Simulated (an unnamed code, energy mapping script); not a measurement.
# TiBr2: J from the energies of magnetic orders

Wanted: the magnetic order of TiBr2, its couplings and an estimate of its ordering temperature, by PBE+U (3 eV).

Method: PBE with U = 3 eV on Ti d, ortho-atomic projectors; plane waves, U on orthogonalised atomic orbitals unless named otherwise, collinear spin, no spin–orbit coupling, in the unnamed code.

This is a report of a sequence of runs, with most program output left out.

The database entry behind the starting cell has ideal inner coordinates that were not refined, so it need not match the best structure at ambient conditions.

### 1. The starting structure

Symmetry: P-3m1, No. 164, trigonal system. The conventional cell has a = 3.629 Å, b = 3.629 Å, c = 6.492 Å, α = 90.00°, β = 90.00°, γ = 120.00°. Nearest to Ti lie 6 Br at 2.65 Å. Nearest to Br lie 3 Ti at 2.65 Å. Farther neighbours and most contacts between anions are not listed.

A Hubbard U penalises fractional filling of the shell. It raises the cost of virtual hops to the neighbours, so couplings that rest on such hops usually weaken.

### 2. A first run with parallel moments

One run in the crystal's own cell, under PBE with U = 2.85 eV on Ti d, ortho-atomic projectors, shows which elements keep a moment. Transition or f elements with 0.3 μB or more enter the spin model; moments induced on other atoms do not.

Contents of input.yaml:

```yaml
crystal:
  lattice:
    - [3.629, 0.0, 0.0]
    - [-1.8145, 3.14280619, 0.0]
    - [0.0, 0.0, 6.492]
  atoms:
    - { symbol: Ti, position: [0.0, 0.0, 0.0], spin: 1.0 }
    - { symbol: Br, position: [0.333333333, 0.666666667, 0.25] }
    - { symbol: Br, position: [0.666666667, 0.333333333, 0.75] }
magnetization:
  spin_polarized: true
kpoints:
  mp_grid: { grid: [8, 8, 4] }
hamiltonian:
  xc: pbe
  hubbard:
    sites: [{ species: Ti, l: d, u_eff: 2.85 }]
    projectors: ortho-atomic
scf:
  occupations: { method: fermi_dirac, width: 0.05 }
output:
  eigenvalues: true
```

Command:

```bash
dft run input.yaml --threads 4 --pin off --max-ram 8192MiB --backend cpu --events-out ev --progress --plain --runs-dir out
```

Run time: 11 s. Hardware: 4 threads of Arm Neoverse V1, shared host; peak memory 0.77 GiB; 43 s of CPU time.

Spin moment in the sphere by atom:

```csv
atom,spin moment in the sphere (μB)
Ti1,1.58
Br2,0.00
Br3,0.00
```

The run ends ferromagnetic; Ti carries the moments.

### 3. Seed run in the crystal's own cell

A corrected shell can settle in several orbital fillings. One parallel run, with an occupation width a fifth wider than the orders use, therefore is to supply the occupation matrices. All orders start from them.

input.yaml, the sections that differ from step 2:

```yaml
kpoints:
  mp_grid: { grid: [5, 5, 3] }
hamiltonian:
  xc: pbe
  hubbard:
    sites: [{ species: Ti, l: d, u_eff: 3.0 }]
    projectors: ortho-atomic
scf:
  occupations: { method: fermi_dirac, width: 0.06 }
# crystal, magnetization, output: as in step 2
```

Elapsed: 3.7 s, on 4 threads; peak memory 0.47 GiB.

This step gave:

| Quantity | Value |
| --- | --- |
| final state | ferromagnetic |
| electrons in the corrected shells | 2.769 e |
| largest moment | 1.585 μB |

### 4. Order 1: parallel, cell A of 6 atoms

The parallel order is the zero of energy for this cell and mesh.

Contents of input.yaml:

```yaml
crystal:
  lattice:
    - [-3.629, 0.0, 0.0]
    - [0.0, 6.28561238, 0.0]
    - [1.8145, -3.14280619, -6.492]
  atoms:
    - { symbol: Ti, position: [0.0, 0.0, 0.0], spin: 1.0 }
    - { symbol: Ti, position: [0.5, 0.5, 0.0], spin: 1.0 }
    - { symbol: Br, position: [0.875, 0.208333334, 0.75] }
    - { symbol: Br, position: [0.375, 0.708333333, 0.75] }
    - { symbol: Br, position: [0.125, 0.791666666, 0.25] }
    - { symbol: Br, position: [0.625, 0.291666667, 0.25] }
magnetization:
  spin_polarized: true
kpoints:
  mp_grid: { grid: [5, 3, 5] }
hamiltonian:
  xc: pbe
  hubbard:
    sites:
      - { species: Ti, l: d, u_eff: 3.0 }
      - { site: 0, l: d, u_eff: 3.0, starting_ns: [{ spin: up, occupation_matrix: ti1_major }, { spin: down, occupation_matrix: ti1_minor }] }
      - { site: 1, l: d, u_eff: 3.0, starting_ns: [{ spin: up, occupation_matrix: ti1_major }, { spin: down, occupation_matrix: ti1_minor }] }
    projectors: ortho-atomic
    occupation_matrices:
      ti1_major:
        matrix:
          - [0.078, 0.0, 0.0, 0.0, 0.0]
          - [0.0, 0.512, 0.0, 0.0, -0.399]
          - [0.0, 0.0, 0.512, -0.399, 0.0]
          - [0.0, 0.0, -0.399, 0.632, 0.0]
          - [0.0, -0.399, 0.0, 0.0, 0.632]
      ti1_minor:
        matrix:
          - [0.042, 0.0, 0.0, 0.0, 0.0]
          - [0.0, 0.111, 0.0, 0.0, 0.05]
          - [0.0, 0.0, 0.111, 0.05, 0.0]
          - [0.0, 0.0, 0.05, 0.069, 0.0]
          - [0.0, 0.05, 0.0, 0.0, 0.069]
scf:
  occupations: { method: fermi_dirac, width: 0.05 }
output:
  eigenvalues: true
  write_density: true
  write_potential: true
  elf: true
  volumetric_format: npy
```

Wall time 7.7 s (4 threads); peak memory 0.6 GiB.

Spin moment in the sphere by atom:

```csv
atom,spin moment in the sphere (μB)
Ti1,1.58
Ti2,1.58
Br3,0.00
Br4,0.00
Br5,0.00
Br6,0.00
```

The run ends ferromagnetic.

Spin density in the ab plane at fractional z = 0.000, with atoms of Ti within 0.2 Å of it.

Ten even steps from '0' (0.0 e/Å³) to '9' (1.4 e/Å³), each cell a mean:
```
86310000000147
53200000000124
21000000000011
00000000000000
00000000000000
00000000000000
00000000000000
00000000000000
00000011100000
00000234310000
00001467631000
00002589741000
00001478631000
00001245320000
00000112100000
00000000000000
00000000000000
00000000000000
00000000000000
00000000000000
11000000000001
43100000000123
76310000000146
97410000000258
```
Columns run along a (3.6 Å), rows up along b (6.3 Å). Atoms in or near the plane, at fractional coordinates: Ti at (0.00, 0.00), Ti at (0.50, 0.50).

ELF in the ab plane at fractional z = 0.000, with atoms of Ti within 0.2 Å of it. It is the smooth field of the valence electrons, not physical close to the nuclei.

Values, 24 rows by 14 columns, each cell a mean:
```
0.21 0.43 0.60 0.35 0.11 0.08 0.11 0.12 0.10 0.08 0.14 0.47 0.59 0.37
0.56 0.59 0.51 0.23 0.09 0.10 0.15 0.17 0.14 0.09 0.10 0.32 0.55 0.59
0.51 0.43 0.26 0.10 0.09 0.14 0.21 0.23 0.19 0.12 0.08 0.14 0.31 0.46
0.15 0.11 0.08 0.08 0.11 0.18 0.25 0.27 0.23 0.16 0.10 0.07 0.08 0.12
0.09 0.08 0.08 0.09 0.12 0.17 0.23 0.24 0.21 0.16 0.11 0.09 0.08 0.08
0.14 0.13 0.12 0.11 0.11 0.14 0.17 0.17 0.16 0.13 0.11 0.11 0.12 0.14
0.23 0.21 0.16 0.11 0.09 0.09 0.09 0.09 0.09 0.09 0.09 0.12 0.17 0.22
0.26 0.23 0.16 0.10 0.07 0.08 0.11 0.12 0.10 0.07 0.08 0.12 0.18 0.24
0.25 0.21 0.14 0.08 0.09 0.20 0.35 0.40 0.31 0.16 0.08 0.10 0.16 0.22
0.18 0.15 0.10 0.10 0.27 0.52 0.60 0.60 0.59 0.46 0.21 0.08 0.11 0.16
0.13 0.11 0.08 0.15 0.43 0.60 0.41 0.30 0.49 0.59 0.36 0.09 0.08 0.12
0.10 0.09 0.07 0.17 0.48 0.56 0.18 0.03 0.29 0.59 0.42 0.11 0.07 0.10
0.12 0.10 0.08 0.16 0.45 0.59 0.35 0.21 0.44 0.60 0.38 0.10 0.08 0.11
0.17 0.14 0.09 0.11 0.31 0.55 0.58 0.56 0.59 0.50 0.25 0.08 0.10 0.15
0.23 0.19 0.13 0.08 0.13 0.30 0.47 0.51 0.43 0.25 0.11 0.09 0.14 0.21
0.27 0.23 0.16 0.10 0.07 0.08 0.13 0.15 0.11 0.08 0.07 0.11 0.18 0.24
0.24 0.21 0.16 0.11 0.09 0.08 0.08 0.09 0.08 0.08 0.09 0.12 0.18 0.22
0.17 0.16 0.13 0.11 0.11 0.12 0.14 0.14 0.13 0.12 0.11 0.12 0.14 0.16
0.09 0.09 0.09 0.10 0.12 0.17 0.22 0.23 0.21 0.16 0.11 0.09 0.09 0.09
0.12 0.10 0.07 0.08 0.11 0.18 0.25 0.26 0.23 0.16 0.10 0.07 0.08 0.11
0.40 0.31 0.17 0.08 0.09 0.16 0.23 0.25 0.21 0.14 0.08 0.10 0.21 0.34
0.60 0.59 0.47 0.19 0.09 0.11 0.17 0.18 0.15 0.10 0.09 0.28 0.52 0.60
0.30 0.48 0.60 0.33 0.11 0.08 0.12 0.13 0.11 0.08 0.13 0.44 0.60 0.43
0.04 0.29 0.59 0.39 0.12 0.07 0.10 0.11 0.09 0.07 0.15 0.50 0.55 0.19
```
Columns run along a (3.6 Å), rows up along b (6.3 Å). Atoms in or near the plane, at fractional coordinates: Ti at (0.00, 0.00), Ti at (0.50, 0.50).

### 5. Compensated +− start in cell A (6 atoms)

This order reverses 4 of the 6 neighbours at 3.63 Å, counted for an average magnetic atom.

input.yaml, as its differences from that of step 4:

```diff
@@ -7,3 +7,3 @@
     - { symbol: Ti, position: [0.0, 0.0, 0.0], spin: 1.0 }
-    - { symbol: Ti, position: [0.5, 0.5, 0.0], spin: 1.0 }
+    - { symbol: Ti, position: [0.5, 0.5, 0.0], spin: -1.0 }
     - { symbol: Br, position: [0.875, 0.208333334, 0.75] }
@@ -22,3 +22,3 @@
       - { site: 0, l: d, u_eff: 3.0, starting_ns: [{ spin: up, occupation_matrix: ti1_major }, { spin: down, occupation_matrix: ti1_minor }] }
-      - { site: 1, l: d, u_eff: 3.0, starting_ns: [{ spin: up, occupation_matrix: ti1_major }, { spin: down, occupation_matrix: ti1_minor }] }
+      - { site: 1, l: d, u_eff: 3.0, starting_ns: [{ spin: up, occupation_matrix: ti1_minor }, { spin: down, occupation_matrix: ti1_major }] }
     projectors: ortho-atomic
```

It took 11 s on 4 threads; peak memory 0.65 GiB; 43 s of CPU time.

Spin moment in the sphere by atom:

```csv
atom,spin moment in the sphere (μB)
Ti1,1.55
Ti2,-1.55
Br3,0.00
Br4,0.00
Br5,0.00
Br6,0.00
```

The run ends antiferromagnetic, 57.46 meV a magnetic atom below the parallel order of its cell.

Spin density in the ab plane at fractional z = 0.000, with atoms of Ti within 0.2 Å of it.

Values in e/Å³, 24 rows by 14 columns, each cell a mean:
```
 1.2  0.9  0.5  0.1  0.1  0.0  0.0  0.0  0.0  0.0  0.1  0.2  0.6  1.0
 0.8  0.6  0.3  0.1  0.1  0.0  0.0  0.0  0.0  0.0  0.1  0.2  0.4  0.7
 0.4  0.3  0.2  0.1  0.0  0.0  0.0  0.0  0.0  0.0  0.0  0.1  0.2  0.3
 0.1  0.1  0.1  0.0  0.0  0.0  0.0  0.0  0.0  0.0  0.0  0.0  0.1  0.1
 0.1  0.0  0.0  0.0  0.0  0.0  0.0  0.0  0.0  0.0  0.0  0.0  0.0  0.1
 0.0  0.0  0.0  0.0  0.0  0.0  0.0  0.0  0.0  0.0  0.0  0.0  0.0  0.0
 0.0  0.0  0.0  0.0  0.0  0.0  0.0  0.0  0.0  0.0  0.0  0.0  0.0  0.0
 0.0  0.0  0.0  0.0  0.0 -0.1 -0.1 -0.1 -0.1 -0.1  0.0  0.0  0.0  0.0
 0.0  0.0  0.0  0.0 -0.1 -0.1 -0.2 -0.3 -0.2 -0.1 -0.1  0.0  0.0  0.0
 0.0  0.0  0.0 -0.1 -0.1 -0.3 -0.6 -0.7 -0.5 -0.3 -0.1  0.0  0.0  0.0
 0.0  0.0  0.0 -0.1 -0.2 -0.5 -1.0 -1.1 -0.9 -0.4 -0.2 -0.1  0.0  0.0
 0.0  0.0  0.0 -0.1 -0.2 -0.6 -1.2 -1.4 -1.0 -0.5 -0.2 -0.1  0.0  0.0
 0.0  0.0  0.0 -0.1 -0.2 -0.6 -1.0 -1.2 -0.9 -0.4 -0.2 -0.1  0.0  0.0
 0.0  0.0  0.0 -0.1 -0.1 -0.4 -0.7 -0.8 -0.6 -0.3 -0.1  0.0  0.0  0.0
 0.0  0.0  0.0  0.0 -0.1 -0.2 -0.3 -0.4 -0.3 -0.2 -0.1  0.0  0.0  0.0
 0.0  0.0  0.0  0.0  0.0 -0.1 -0.1 -0.1 -0.1 -0.1  0.0  0.0  0.0  0.0
 0.0  0.0  0.0  0.0  0.0  0.0 -0.1 -0.1  0.0  0.0  0.0  0.0  0.0  0.0
 0.0  0.0  0.0  0.0  0.0  0.0  0.0  0.0  0.0  0.0  0.0  0.0  0.0  0.0
 0.0  0.0  0.0  0.0  0.0  0.0  0.0  0.0  0.0  0.0  0.0  0.0  0.0  0.0
 0.1  0.1  0.1  0.0  0.0  0.0  0.0  0.0  0.0  0.0  0.0  0.0  0.1  0.1
 0.3  0.2  0.1  0.1  0.0  0.0  0.0  0.0  0.0  0.0  0.0  0.1  0.1  0.2
 0.7  0.5  0.3  0.1  0.0  0.0  0.0  0.0  0.0  0.0  0.1  0.1  0.3  0.6
 1.1  0.9  0.4  0.1  0.1  0.0  0.0  0.0  0.0  0.0  0.1  0.2  0.5  1.0
 1.4  1.1  0.5  0.2  0.1  0.0  0.0  0.0  0.0  0.0  0.1  0.2  0.6  1.2
```
Columns run along a (3.6 Å), rows up along b (6.3 Å). Atoms in or near the plane, at fractional coordinates: Ti at (0.00, 0.00), Ti at (0.50, 0.50).

ELF in the ab plane at fractional z = 0.000, with atoms of Ti within 0.2 Å of it. It is the smooth field of the valence electrons, not physical close to the nuclei.

Ten even steps from '0' (0.03) to '9' (0.62), each cell a mean:
```
36940011101695
99820122100489
87410133210147
21101233321012
11111233321111
21111122211112
33211111111123
33210112110123
33101367520123
22103899972012
11016964794001
10017820495001
11016953695001
21014899973012
32101488731012
33210122110123
33211111111123
22111122111112
11111233221111
21101233321011
75201233310136
99720122200389
47940011101696
04951011001782
```
Columns run along a (3.6 Å), rows up along b (6.3 Å). Atoms in or near the plane, at fractional coordinates: Ti at (0.00, 0.00), Ti at (0.50, 0.50).

### 6. The fit

Each energy difference is a sum of couplings weighted by the pairs that the order reverses. A few near shells are fitted to the differences by least squares. Energies are those extrapolated to zero occupation width, not the free energies F.

The orders side by side; each is measured from the parallel order in the same cell and on the same mesh:

```csv
order,atoms,energy (meV a magnetic atom),moments (μB),moments kept as typed,opposed neighbours at 3.63 Å
parallel,6,0.00,1.58,yes,0
compensated +−,6,-57.46,1.55,yes,4
```

The Heisenberg fit (each pair counts twice, positive J is ferromagnetic):

```csv
pair,distance (Å),neighbours,J (meV)
Ti–Ti,3.63,6,-7.18
```

These orders cannot tell some unfitted shells from fitted ones: the value at 3.63 Å holds J(3.63) + J(6.29) + 0.5 J(6.49); other unfitted shells add to the values wholly or in part. No temperature is drawn.

Limits of this fit: one energy difference fixes this value, which holds the part of every shell that the order reverses.

### 7. What came out

| Item | Value |
| --- | --- |
| lowest order tried | compensated +− |
| largest fitted value (a combination of shells), Ti–Ti at 3.63 Å | -7.18 meV |

What this shows: Of the orders tried, TiBr2 prefers the order “compensated +−” under PBE+U (3 eV), with 4 of 6 neighbours at 3.63 Å opposed. How the layers stack magnetically is not fixed by these couplings. Orders that were not tried, spirals among them, may lie lower. The largest fitted value is -7.2 meV, at 3.63 Å. It is a combination of shells that these orders cannot split, so neither its size nor its sign can be laid on that pair alone. The orders also reverse pairs at 6.29 and 6.49 Å, which are not fitted, so the fitted values hold their part too. No fitted order reverses the pairs at 7.26 Å, so their coupling is unknown and is set to zero in the model. 1 energy difference fixes 1 coupling with none to spare, so the fit tests nothing. In the fitted orders moments change by up to 2.5 % against the parallel run of the same cell, so their size stays put. With a near shell that the orders cannot separate, no temperature is given.

[Logs and program files are shortened in this print: banners, set-up blocks, solver, clock and traceback lines can be left out without a mark of their own.]

[Logs are printed without paths, hosts, clocks, repeated set-up lines and the standing remarks that a program may print on its own settings, such as how far it seeks lower states.]

[Hosts, paths, dates, database ids (printed as entryN), source tags and the programs' standing remarks are cut or masked in the printed files.]

[Where a cell is said to come from a database of computed structures, the database is the Materials Project.]
